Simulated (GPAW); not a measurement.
# Derivative discontinuity of the GLLB-SC gap in ordered Ga₂AsP

## Problem

Random alloys of gallium arsenide and gallium phosphide are used in light-emitting diodes, where the band gap sets the colour. Ga₂AsP in space group R3m is an ordered arrangement of the same elements, and anyone asking what ordering does to the gap needs a gap that can be trusted. A Kohn-Sham gap is not yet the energy for adding an electron and removing another: the exact potential jumps by a constant when an electron is added, and this derivative discontinuity is missing from the difference of the levels. The GLLB-SC potential supplies an explicit expression for the jump.

| quantity | symbol | value | unit | origin |
| --- | --- | --- | --- | --- |
| volume of the cell | $V$ | 85.84 | Å³ | from the cell |
| valence electrons in the cell: 2 Ga × 3 + 1 P × 5 + 1 As × 5 (filled d shells not counted) | $N$ | 16 | – | counted from the periodic table |
| origin of the cell | $\text{cell}$ | relaxed in the database | – | structure |
| k-point mesh of the calculation | $\mathbf{k}$ | 6×6×6 | – | setting of the run |
| Kohn-Sham gap of the GLLB-SC potential on the mesh | $E_g^{KS}$ | 1.330 | eV | computed [1] |
| gap with LDA along the band path (direct) | $E_g^0$ | 0.8630 | eV | computed [2] |

[1] Computed: GPAW 26.7.0, DFT, GLLB-SC with its derivative discontinuity, plane waves, PAW.

[2] Computed: GPAW 26.7.0, DFT, LDA, plane waves, PAW.

Constants: $\hbar^2/2m_0$ = 3.81 eV Å²; $e^2/4\pi\varepsilon_0$ = 14.4 eV Å; $E_h$ = 27.211 eV.

Starting structures of one or more of the runs came from the Materials Project. The LDA gap serves only the discussion at the end, and the Coulomb constant $e^2/4\pi\varepsilon_0$ is not needed.

The response part of the exchange potential is modelled, in atomic units, as

$$v_{\rm resp}(\mathbf r)=\sum_i^{\rm filled}K\sqrt{\varepsilon_r-\varepsilon_i}\;\frac{|\psi_i(\mathbf r)|^2}{n(\mathbf r)},$$

with the reference level $\varepsilon_r$ at the valence top.

1. Fix $K$ by requiring the electron-gas result $v_{\rm resp}=k_F/2\pi$.
2. Express the discontinuity $\Delta_x$ through the depths of the filled levels, and find an upper bound.
3. Estimate $\Delta_x$ and the fundamental gap, with the valence levels spread like a free-electron band.
4. Compare with the discontinuity computed from the true orbitals. Which filled levels does the lowest empty state overlap?

## The electron gas fixes the constant

In the uniform gas every $|\psi_i|^2/n$ is the same, so $v_{\rm resp}$ is $K$ times the average of $\sqrt{\varepsilon_F-\varepsilon}$ over the Fermi sphere. With $\varepsilon=k^2/2$,

$$\left\langle\sqrt{\varepsilon_F-\varepsilon}\right\rangle=\frac{3}{k_F^3}\int_0^{k_F}k^2\sqrt{\frac{k_F^2-k^2}{2}}\,dk=\frac{3\pi k_F}{16\sqrt2}.$$

Setting $K$ times this equal to $k_F/2\pi$ gives $K=8\sqrt2/(3\pi^2)$. Since $K$ multiplies the root of an energy to give an energy, conversion from hartree to electronvolts brings in $\sqrt{E_h}$:

$$K=\frac{8\sqrt2}{3\pi^2}\sqrt{27.211\ \text{eV}}=1.993\ \text{eV}^{1/2}.$$

Using this constant in a crystal is the first approximation. The GLLB-SC calculation makes it too.

## The jump as a weighted mean

An added electron moves $\varepsilon_r$ from the valence top to the conduction bottom, higher by $E_g^{KS}$. For a level at depth $d_i$ below the valence top, the root changes from $\sqrt{d_i}$ to $\sqrt{E_g^{KS}+d_i}$. To first order, the lowest empty state $\psi_c$ shifts by the expectation value of the change in potential:

$$\Delta_x=K\sum_i w_i\left[\sqrt{E_g^{KS}+d_i}-\sqrt{d_i}\right],\qquad w_i=\int|\psi_c|^2\,\frac{|\psi_i|^2}{n}\,d^3r.$$

The filled densities add up to $n$ and $\psi_c$ is normalised, so the weights add up to one. The bracket can also be written

$$\sqrt{E_g^{KS}+d}-\sqrt d=\frac{E_g^{KS}}{\sqrt{E_g^{KS}+d}+\sqrt d},$$

which shows that it is largest at $d=0$. Placing all the weight there gives the bound

$$\Delta^{\max}=K\sqrt{E_g^{KS}}=1.993\times\sqrt{1.330}=2.30\ \text{eV}.$$

## A free-electron spread of the valence levels

The second approximation gives equal weight to all outer valence states and none to the inner shells. The third spreads these states like a free-electron band of width $W$, with $g(d)\propto\sqrt{W-d}$. The density and width are

$$n=\frac NV=\frac{16}{85.84}=0.1864\ \text{Å}^{-3},$$

$$W=\frac{\hbar^2}{2m_0}(3\pi^2n)^{2/3}=3.81\times(5.519)^{2/3}=11.9\ \text{eV}.$$

The band is cut into six slices, narrowest near the top, where the bracket varies fastest. A slice from $aW$ to $bW$ holds the share $(1-a)^{3/2}-(1-b)^{3/2}$ of the states. The bracket is evaluated at the middle of the slice and multiplied by this share.

valence band cut into six slices of depth: share of the states, (1 − a)^{3/2} − (1 − b)^{3/2} for a slice from aW to bW, and the jump at its middle (from W and E_g):

| slice (a to b) | depth d (eV) | share | √(E_g + d) − √d | product |
| --- | --- | --- | --- | --- |
| 0 to 0.04 | 0.238 | 0.0594 | 0.764 | 0.0454 |
| 0.04 to 0.12 | 0.952 | 0.115 | 0.535 | 0.0616 |
| 0.12 to 0.25 | 2.20 | 0.176 | 0.395 | 0.0696 |
| 0.25 to 0.45 | 4.17 | 0.242 | 0.303 | 0.0733 |
| 0.45 to 0.7 | 6.84 | 0.244 | 0.243 | 0.0592 |
| 0.7 to 1 | 10.1 | 0.164 | 0.203 | 0.0333 |

Rework from the rounded entries may differ by one in the last digit. The products add up to $0.342\ \text{eV}^{1/2}$, and therefore

$$\Delta_x=1.993\times0.342=0.682\ \text{eV},$$

$$E_g^{QP}=E_g^{KS}+\Delta_x=1.330+0.682=2.012\ \text{eV}.$$

The ratio $\Delta_x/E_g^{KS}$ is $0.682/1.330=0.513$. The second form of the bracket shows that, at fixed $W$, this ratio falls slowly as the gap grows.

## Comparison with the full calculations

| quantity | model | reference value | unit | model less reference |
| --- | --- | --- | --- | --- |
| discontinuity, against the program's value from the true orbitals | 0.682 | 0.453 (a) | eV | +0.229 (+51 %) |
| gap, against the program's sum | 2.012 | 1.783 (a) | eV | +0.229 (+12.8 %) |
| gap, beside G₀W₀ on LDA extrapolated in the cutoff (4×4×4 mesh) | 2.012 | 2.033 (b) | eV | −0.021 (−1.0 %) |

(a) Full calculation, as in [1].

(b) Full calculation: GPAW 26.7.0, G0W0 on LDA, plane waves, PAW.

The first row is the real test. Its reference is the GLLB-SC discontinuity evaluated with the computed orbitals, and the estimate is too large by half. The second row contains the same error of 0.229 eV, diluted by a Kohn-Sham gap common to both sides.

The closeness to G₀W₀ in the third row is a cancellation. The full GLLB-SC gap lies 0.250 eV below the G₀W₀ gap, and the excess in the estimated discontinuity happens to fill nearly all of that difference.

## What the miss says about Ga₂AsP

Dividing the computed discontinuity by $K$ gives the mean bracket that the true weights produce: $0.453/1.993\approx0.23\ \text{eV}^{1/2}$. This lies between the entries for the two deepest slices. The lowest empty state therefore responds as if all filled levels lay between about 7 and 10 eV below the valence top.

The shape of the free-electron band cannot account for this. Its density of states is greatest at the valence top, whereas that of a real semiconductor vanishes there; yet moving the whole first slice to the depth of the second would lower $\Delta_x$ by only about 4 %. An error in $W$ matters little as well, because $\Delta_x$ falls no faster than $W^{-1/2}$: a band wider by a tenth would lower it by at most about 5 %.

What remains is the assumption of equal weights. The p-like bonding states, which fill roughly the upper 7 eV of the valence band, all have brackets above the required mean. Within the GLLB formula, substantial weight must therefore lie on deeper levels: the s levels of As and P, and the inner shells, among them the filled d shell of Ga, which the full calculation keeps frozen in the core. If about a third of the weight sat on levels so deep that their bracket is negligible, the miss would be closed.

The direct LDA gap suggests why. In a tetrahedral semiconductor of this family, the conduction bottom at the zone centre is largely s-like and reaches into the atoms, where inner electrons make up most of $n$. This argument assumes that GLLB-SC has the same lowest empty state as LDA. How the weight divides among the deeper shells cannot be settled from these numbers.

The discontinuity that GLLB-SC adds is thus 0.453 eV, about a third of its Kohn-Sham gap; the free-electron estimate gives the right order of size but not a usable correction. It should fail in the same direction wherever the lowest empty state overlaps inner shells strongly. Both values keep only the exchange part of the discontinuity. A comparison with an optical measurement would also have to include spin-orbit coupling, zero-point motion and the binding of excitons.

Wall times in the study that this comes from, which may hold more runs than are used here (GPAW, Ga2AsP, 4 atoms, cutoff 450 eV), all on 4 MPI ranks of Arm Neoverse V2, shared host:

| run | level | k-mesh | bands | screening cutoff | frequencies | wall time |
| --- | --- | --- | --- | --- | --- | --- |
| SCF | LDA | 8×8×8 | – | – | – | 20 s |
| bands | LDA | – | – | – | – | 14 s |
| states at fixed density | LDA | 4×4×4 | 204 | – | – | 33 s |
| G0W0 | LDA | 4×4×4 | 32 | 30 eV | plasmon pole | 25 s |
| G0W0 | LDA | 4×4×4 | 90 | 60 eV | plasmon pole | 69 s |
| SCF | GLLB-SC | 6×6×6 | – | – | – | 17 s |
| G0W0 | LDA | 4×4×4 | – | 100 eV | plasmon pole | 3.6 min |

Each time is that of one step. Some steps read the files of earlier runs, which need not all be listed here.
